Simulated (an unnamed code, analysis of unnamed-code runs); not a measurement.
**Does F_O go to the (010) surface of SnO2?**

How does the energy of F_O change with depth under the (010) face of SnO2? Model: a cell of 72 host atoms with 1 O taken out and 1 F put in, a symmetric slab with vacuum.

Calculated with the unnamed code; plane-wave PAW DFT, PBEsol; a slab with vacuum, neutral defects.

Report form: the programs' logs are mostly left out.

## 1. Starting point

The cell holds 72 atoms: 24 Sn, 47 O and 1 F. Cell: a = 9.723 Å, b = 9.733 Å, c = 22.000 Å, α = 90.0°, β = 90.0°, γ = 90.0°. It derives from SnO2 (space group Pnnm), repeated 3×2×1. Vacuum lies along c. Nearest the centre at fractional (0.501, 0.571, 0.708): F46 at 0.00 Å, Sn28 at 2.01 Å, Sn4 at 2.01 Å, O35 at 2.55 Å, O45 at 3.10 Å, O21 at 3.10 Å, O70 at 3.24 Å, O22 at 3.24 Å.

Structure file:

```xyz
72
Lattice="9.7227 0.0000 0.0000 0.0000 9.7332 0.0000 0.0000 0.0000 22.0000" Properties=species:S:1:pos:R:3
Sn    1.6251    2.5436    7.4667
Sn    3.2459    4.9136    9.8324
Sn    1.6255    2.4800   12.1674
Sn    3.2465    4.9765   14.5334
O     3.2457    1.4275    8.3239
O     1.6251    0.9765   10.7462
O     1.6254    3.9535    8.9316
O     3.2454    3.1269    6.4219
O     3.2461    1.5194   13.0677
O     1.6260    0.6942   15.5778
O     1.6257    3.8603   13.6766
O     3.2459    3.4099   11.2536
Sn    1.6245    7.4105    7.4666
Sn    3.2456    9.7799    9.8325
Sn    1.6254    7.3465   12.1679
Sn    3.2465    9.8438   14.5333
O     3.2453    6.2946    8.3241
O     1.6252    5.8431   10.7466
O     1.6252    8.8196    8.9321
O     3.2449    7.9939    6.4219
O     3.2460    6.3859   13.0683
O     1.6262    5.5598   15.5785
O     1.6258    8.7272   13.6766
O     3.2459    8.2763   11.2540
Sn    4.8659    2.5436    7.4666
Sn    6.4867    4.9137    9.8322
Sn    4.8666    2.4801   12.1674
Sn    6.4875    4.9764   14.5334
O     6.4865    1.4275    8.3238
O     4.8662    0.9764   10.7464
O     4.8662    3.9534    8.9316
O     6.4864    3.1270    6.4217
O     6.4871    1.5195   13.0678
O     4.8669    0.6949   15.5777
O     4.8667    3.8603   13.6764
O     6.4870    3.4097   11.2534
Sn    4.8655    7.4103    7.4667
Sn    6.4865    9.7799    9.8324
Sn    4.8664    7.3467   12.1680
Sn    6.4874    9.8438   14.5335
O     6.4864    6.2946    8.3239
O     4.8664    5.8431   10.7467
O     4.8660    8.8196    8.9319
O     6.4857    7.9937    6.4217
O     6.4870    6.3859   13.0683
F     4.8671    5.5597   15.5783
O     4.8667    8.7270   13.6771
O     6.4868    8.2764   11.2541
Sn    8.1068    2.5437    7.4665
Sn    9.7276    4.9135    9.8320
Sn    8.1075    2.4800   12.1674
Sn    9.7283    4.9765   14.5338
O     9.7274    1.4275    8.3236
O     8.1071    0.9766   10.7460
O     8.1071    3.9535    8.9314
O     9.7274    3.1279    6.4225
O     9.7279    1.5194   13.0678
O     8.1080    0.6946   15.5779
O     8.1077    3.8605   13.6764
O     9.7278    3.4097   11.2533
Sn    8.1064    7.4106    7.4663
Sn    9.7274    9.7798    9.8322
Sn    8.1073    7.3464   12.1679
Sn    9.7282    9.8434   14.5332
O     9.7271    6.2944    8.3235
O     8.1073    5.8430   10.7466
O     8.1068    8.8197    8.9318
O     9.7268    7.9950    6.4223
O     9.7278    6.3862   13.0689
O     8.1079    5.5596   15.5788
O     8.1074    8.7271   13.6769
O     9.7276    8.2763   11.2539
```

The cell's shortest repeat is 9.7 Å.

## 2. The clean slab

The slab is cut stoichiometric, symmetric and without a dipole, at the in-plane lattice of the database's bulk structure, and all its atoms relax. Miller indices refer to pymatgen's conventional standard cell, whose axes can be ordered otherwise than in the space-group symbol.

Input file slab/input.yaml:

```yaml
crystal:
  lattice:
    - [3.240898, 0.0, 0.0]
    - [0.0, 4.866582, 0.0]
    - [0.0, 0.0, 22.0]
  atoms:
    - { symbol: Sn, position: [0.5, 0.5, 0.3367726] }
    - { symbol: Sn, position: [1.0, 1.0, 0.4455909] }
    - { symbol: Sn, position: [0.5, 0.5, 0.5544091] }
    - { symbol: Sn, position: [1.0, 1.0, 0.6632274] }
    - { symbol: O, position: [1.0, 0.321042, 0.3820725] }
    - { symbol: O, position: [0.5, 0.178958, 0.4908908] }
    - { symbol: O, position: [0.5, 0.821042, 0.4002909] }
    - { symbol: O, position: [1.0, 0.678958, 0.2914726] }
    - { symbol: O, position: [1.0, 0.321042, 0.5997091] }
    - { symbol: O, position: [0.5, 0.178958, 0.7085274] }
    - { symbol: O, position: [0.5, 0.821042, 0.6179275] }
    - { symbol: O, position: [1.0, 0.678958, 0.5091092] }
basis:
  ecutwfc: 420
  xc_grid: 2
hamiltonian:
  xc: pbesol
  pseudopotentials: { kind: paw, paw: { folder: soft_1 }, xc_functional: pbe }
kpoints:
  mp_grid: { grid: [6, 4, 1] }
scf:
  occupations: { method: fermi_dirac, width: 0.01 }
  max_iter: 100
relax:
  f_tol: 0.01
  max_steps: 100
  random_displacement: { amplitude: 0.03, seed: 2272 }
output:
  forces: true
  eigenvalues: true
```

Run with:

```bash
$ dft run input.yaml --threads 32 --pin off --max-ram 84787MiB --backend cuda --events-out ev --progress --plain --runs-dir out --max-vram 78GiB
```

Elapsed: 7.9 s, on 1 × NVIDIA GB200 with 32 threads of Arm Neoverse V2, shared host; peak memory 1.2 GiB; 30 s of CPU time.

Relaxation path:

| step | energy less that of the first step (eV) | largest force component (eV/Å) |
| --- | --- | --- |
| 1 | 0.0000 | 2.3612 |
| 2 | -0.5037 | 0.7478 |
| 3 | -0.5772 | 0.4489 |
| 4 | -0.5904 | 0.0772 |
| 5 | -0.5959 | 0.0636 |
| 6 | -0.5978 | 0.0362 |
| 7 | -0.5980 | 0.0035 |
| 8 | -0.5980 | 0.0035 |

The atoms that moved most (Å, from the sites as typed, ahead of the random displacement, the mean shift of all atoms taken out):

| atom | dx | dy | dz | length |
| --- | --- | --- | --- | --- |
| O10 | 0.000 | -0.161 | -0.010 | 0.161 |
| O8 | 0.000 | -0.161 | 0.010 | 0.161 |
| O11 | 0.000 | -0.121 | 0.083 | 0.147 |
| O5 | 0.000 | -0.121 | -0.083 | 0.146 |
| Sn1 | 0.000 | 0.126 | 0.058 | 0.139 |
| Sn4 | 0.000 | 0.126 | -0.058 | 0.138 |
| O6 | 0.000 | 0.122 | -0.054 | 0.134 |
| O12 | 0.000 | 0.122 | 0.054 | 0.134 |

With the common shift taken out, atoms move by up to 0.16 Å from the bulk-cut sites, and by up to 0.13 Å along the normal.

On a dense mesh the slab's energy differs by under 1 meV an atom, so the sampling is kept; the layers are compared at one sampling, where most of this error should cancel, which was not tested.

## 3. Does the supercell reconstruct?

The clean supercell is relaxed from displaced atoms, since a reconstruction that only the larger cell allows would otherwise be counted to the defect.

Input file pristine.relax/input.yaml:

```yaml
crystal:
  lattice:
    - [9.722694, 0.0, 0.0]
    - [0.0, 9.733164, 0.0]
    - [0.0, 0.0, 22.0]
  atoms:
    - { symbol: Sn, position: [0.16717771, 0.26136814, 0.33939498] }
    - { symbol: Sn, position: [0.33385194, 0.50481615, 0.44692798] }
    - { symbol: Sn, position: [0.16718346, 0.25481428, 0.55307581] }
    - { symbol: Sn, position: [0.3338241, 0.51136248, 0.66060881] }
[... 62 atom lines left out ...]
    - { symbol: O, position: [0.83385195, 0.90602957, 0.40604781] }
    - { symbol: O, position: [1.00050916, 0.82136023, 0.29191316] }
    - { symbol: O, position: [1.00051368, 0.65602404, 0.59395513] }
    - { symbol: O, position: [0.8338192, 0.57134428, 0.7080932] }
    - { symbol: O, position: [0.83384759, 0.89655105, 0.62170802] }
    - { symbol: O, position: [1.00051866, 0.85044848, 0.51157643] }
basis:
  ecutwfc: 420
  xc_grid: 2
hamiltonian:
  xc: pbesol
  pseudopotentials: { kind: paw, paw: { folder: soft_1 }, xc_functional: pbe }
kpoints:
  mp_grid: { grid: [2, 2, 1] }
scf:
  occupations: { method: fermi_dirac, width: 0.01 }
  max_iter: 80
output:
  forces: true
relax:
  f_tol: 0.015
  max_steps: 80
  random_displacement: { amplitude: 0.05, seed: 2281 }
```

Wall time 6.8 s (1 × NVIDIA GB200 with 32 threads); peak memory 1.5 GiB.

Atoms end at most 0.00 Å from the small cell's positions, so the small cell's structure is at least a local minimum.

## 4. The defect, layer by layer

Each layer's defect is relaxed from random displacements. Layer 1 is shown in full.

Input file layer1_M1.relax/input.yaml:

```yaml
crystal:
  lattice:
    - [9.722694, 0.0, 0.0]
    - [0.0, 9.733164, 0.0]
    - [0.0, 0.0, 22.0]
  atoms:
    - { symbol: Sn, position: [0.1671451, 0.26133005, 0.33939643] }
    - { symbol: Sn, position: [0.33384274, 0.5048318, 0.4469281] }
    - { symbol: Sn, position: [0.16718724, 0.25479805, 0.5530652] }
    - { symbol: Sn, position: [0.33390945, 0.51129576, 0.66061106] }
    - { symbol: O, position: [0.33382645, 0.14666599, 0.3783608] }
    - { symbol: O, position: [0.16714866, 0.10032787, 0.4884649] }
    - { symbol: O, position: [0.16717773, 0.40618518, 0.40597961] }
    - { symbol: O, position: [0.33380121, 0.32126128, 0.29190343] }
[... 60 atom lines left out ...]
    - { symbol: O, position: [1.00052572, 0.65613114, 0.59403978] }
    - { symbol: O, position: [0.83391181, 0.57119796, 0.70812516] }
    - { symbol: O, position: [0.83386399, 0.89663084, 0.62167882] }
    - { symbol: O, position: [1.00050373, 0.85031749, 0.51154194] }
basis:
  ecutwfc: 420
  xc_grid: 2
hamiltonian:
  xc: pbesol
  pseudopotentials: { kind: paw, paw: { folder: soft_1 }, xc_functional: pbe }
kpoints:
  mp_grid: { grid: [2, 2, 1] }
magnetization:
  spin_polarized: true
  initial_magnetization: 1
  spin_locking: { lock_magnetization: hard }
scf:
  occupations: { method: fermi_dirac, width: 0.01 }
  max_iter: 100
output:
  forces: true
relax:
  f_tol: 0.03
  max_steps: 90
  random_displacement: { amplitude: 0.05, seed: 2273 }
```

The job ended after 16 s (1 × NVIDIA GB200 with 32 threads; peak memory 1.7 GiB; 81 s of CPU time).

The steps of the relaxation:

| step | energy less that of the first step (eV) | largest force component (eV/Å) |
| --- | --- | --- |
| 1 | 0.0000 | 2.8741 |
| 2 | -1.4473 | 1.0534 |
| 3 | -1.8597 | 0.3004 |
| 4 | -1.8650 | 0.4795 |
| 5 | -1.9365 | 0.0541 |
| 6 | -1.9383 | 0.0174 |

The atoms that moved most (Å, from the sites as typed, ahead of the random displacement, the mean shift of all atoms taken out):

| atom | dx | dy | dz | length |
| --- | --- | --- | --- | --- |
| O35 | -0.001 | 0.006 | 0.143 | 0.144 |
| Sn4 | -0.084 | -0.058 | -0.098 | 0.142 |
| Sn28 | 0.082 | -0.059 | -0.099 | 0.141 |
| F46 | -0.002 | 0.124 | -0.049 | 0.134 |
| O36 | -0.014 | 0.044 | 0.072 | 0.085 |
| O12 | 0.013 | 0.043 | 0.071 | 0.084 |
| O11 | -0.057 | -0.023 | -0.024 | 0.066 |
| O59 | 0.056 | -0.023 | -0.024 | 0.065 |

Neighbours of F46 at the end:

| atom | distance (Å) |
| --- | --- |
| Sn4 | 2.164 |
| Sn28 | 2.165 |
| O35 | 2.495 |
| O21 | 3.011 |
| O45 | 3.013 |
| O22 | 3.213 |
| O70 | 3.215 |
| O47 | 3.560 |

All relaxations:

| layer | depth (Å) | moment (μB) | outcome | structures computed | largest displacement from the input (Å) | time |
| --- | --- | --- | --- | --- | --- | --- |
| 1 | 0.00 | 1 | converged | 6 | 0.14 | 16 s |
| 2 | 1.90 | 1 | converged | 6 | 0.25 | 14 s |
| 3 | 4.33 | 1 | converged | 6 | 0.18 | 13 s |

The relaxation ends 27 meV an atom lower than the displaced start, with a largest force component of 0.017 eV/Å.

## 5. Energies and states

Single points on the relaxed structures give the energies, all at one sampling, and show where the defect's states lie.

Input file layer1_M1.point.pbesol/input.yaml:

```yaml
crystal:
  lattice:
    - [9.722694, 0.0, 0.0]
    - [0.0, 9.733164, 0.0]
    - [0.0, 0.0, 22.0]
  atoms:
    - { symbol: Sn, position: [0.16752073, 0.26311926, 0.3392026] }
    - { symbol: Sn, position: [0.33420821, 0.50553781, 0.44739963] }
[... 1 atom line left out ...]
    - { symbol: Sn, position: [0.32537295, 0.50526299, 0.65627708] }
[... 16 atom lines left out ...]
    - { symbol: O, position: [0.33505373, 0.6570074, 0.59489629] }
[... 6 atom lines left out ...]
    - { symbol: Sn, position: [0.67581167, 0.50518328, 0.65625889] }
[... 6 atom lines left out ...]
    - { symbol: O, position: [0.50058187, 0.39721214, 0.62830718] }
[... 9 atom lines left out ...]
    - { symbol: O, position: [0.66624249, 0.65698332, 0.59490459] }
    - { symbol: F, position: [0.50052559, 0.58392201, 0.70600165] }
[... 25 atom lines left out ...]
    - { symbol: O, position: [1.00065205, 0.85164346, 0.51168494] }
basis:
  ecutwfc: 420
  xc_grid: 2
hamiltonian:
  xc: pbesol
  pseudopotentials: { kind: paw, paw: { folder: soft_1 }, xc_functional: pbe }
kpoints:
  mp_grid: { grid: [2, 2, 1] }
magnetization:
  spin_polarized: true
  initial_magnetization: 1
  spin_locking: { lock_magnetization: hard }
scf:
  occupations: { method: fermi_dirac, width: 0.01 }
  max_iter: 80
output:
  forces: true
  eigenvalues: true
  eigenstates: { localisation: true }
  populations: true
  write_density: true
  write_potential: true
  volumetric_format: npy
checkpoint:
  write: "../layer1_M1.point.pbesol.run"
  compress: false
  write_wavefunctions: false
  write_every: 100000
```

Run time: 9.4 s. Hardware: 1 × NVIDIA GB200 with 32 threads; peak memory 4 GiB.

From eigenstates.tsv, first k-point; energies on the run's zero. The participation number counts the atoms that a state is spread over, of 72; bands count from 0.

| spin | band | energy (eV) | occupation | participation | largest share on | share |
| --- | --- | --- | --- | --- | --- | --- |
| down | 306 | -0.812 | 1.00 | 12.2 | O44 | 0.14 |
| down | 307 | -0.783 | 1.00 | 6.6 | O68 | 0.27 |
| down | 308 | -0.779 | 1.00 | 6.9 | O20 | 0.22 |
| down | 309 | -0.740 | 1.00 | 7.2 | O56 | 0.29 |
| down | 310 | -0.738 | 1.00 | 6.5 | O8 | 0.22 |
| down | 311 | -0.728 | 1.00 | 28.2 | O68 | 0.10 |
| down | 312 | 0.625 | 0.00 | 43.4 | O70 | 0.05 |
| down | 313 | 1.467 | 0.00 | 38.0 | Sn28 | 0.05 |
| down | 314 | 2.020 | 0.00 | 19.5 | Sn40 | 0.09 |
| down | 315 | 2.348 | 0.00 | 19.9 | Sn13 | 0.07 |
| down | 316 | 2.874 | 0.00 | 65.0 | Sn64 | 0.03 |
| up | 308 | -0.800 | 1.00 | 6.4 | O20 | 0.21 |
| up | 309 | -0.755 | 1.00 | 7.1 | O56 | 0.27 |
| up | 310 | -0.753 | 1.00 | 6.6 | O8 | 0.21 |
| up | 311 | -0.739 | 1.00 | 32.0 | O68 | 0.08 |
| up | 312 | 0.561 | 1.00 | 41.1 | O70 | 0.06 |
| up | 313 | 1.402 | 1.00 | 37.0 | Sn28 | 0.06 |
| up | 314 | 1.952 | 0.00 | 19.5 | Sn40 | 0.09 |
| up | 315 | 2.311 | 0.00 | 19.9 | Sn13 | 0.07 |
| up | 316 | 2.843 | 0.00 | 64.6 | Sn64 | 0.03 |
| up | 317 | 2.903 | 0.00 | 7.7 | Sn4 | 0.20 |
| up | 318 | 3.236 | 0.00 | 7.5 | Sn52 | 0.29 |

The atoms' spheres hold 0.54 of the 1 μB, none over 0.04 μB.

Against the clean slab and O (O2 molecule) and F (F2 molecule):

| layer | depth (Å) | total moment (μB) | formation energy (eV) | against the deepest layer (eV) |
| --- | --- | --- | --- | --- |
| 1 | 0.00 | 1 | -1.07 | -0.84 |
| 2 | 1.90 | 1 | -0.54 | -0.31 |
| 3 | 4.33 | 1 | -0.23 | 0.00 |

## 6. Results

```json
{"highest less deepest of the layers obtained (PBEsol)": "-0.84 eV", "layer of the lowest energy (PBEsol)": "1"}
```

In words: Under PBEsol F_O is 0.84 eV lower in layer 1 than in layer 3, 4.3 Å down, so it segregates to the surface. At 600 K the Boltzmann factor between the best layer and the deepest is about 10^7 a site, entropy of vibration left out. The two deepest layers differ by 0.31 eV, so it has not levelled off: the slab is too thin, or the sites are unlike. In layer 1, 2 and 3 the held moment leaves filled levels above empty ones of the other spin, so that state is a constrained one and its energy an upper bound. The clean slab's gap at this sampling is 1.48 eV. Limits: neutral states alone; one site a layer, which need not be the same crystallographic site in every layer, at most four layers; one defect on one side of the slab, 9.7 Å from its images and with no dipole correction; the deepest layer of so thin a slab is not yet bulk, and the thickness was not varied; the in-plane lattice is the database's, not relaxed here; no adsorbates, no temperature.

[Logs are printed without paths, hosts, clocks, repeated set-up lines and the standing remarks that a program may print on its own settings, such as how far it seeks lower states.]

[Hosts, paths, dates, database ids (printed as entryN), source tags and the programs' standing remarks are cut or masked in the printed files.]

[Maps of the electrostatic potential energy from the unnamed code leave out the sawtooth potential of an applied field or a dipole correction, so their vacuum need not be flat.]
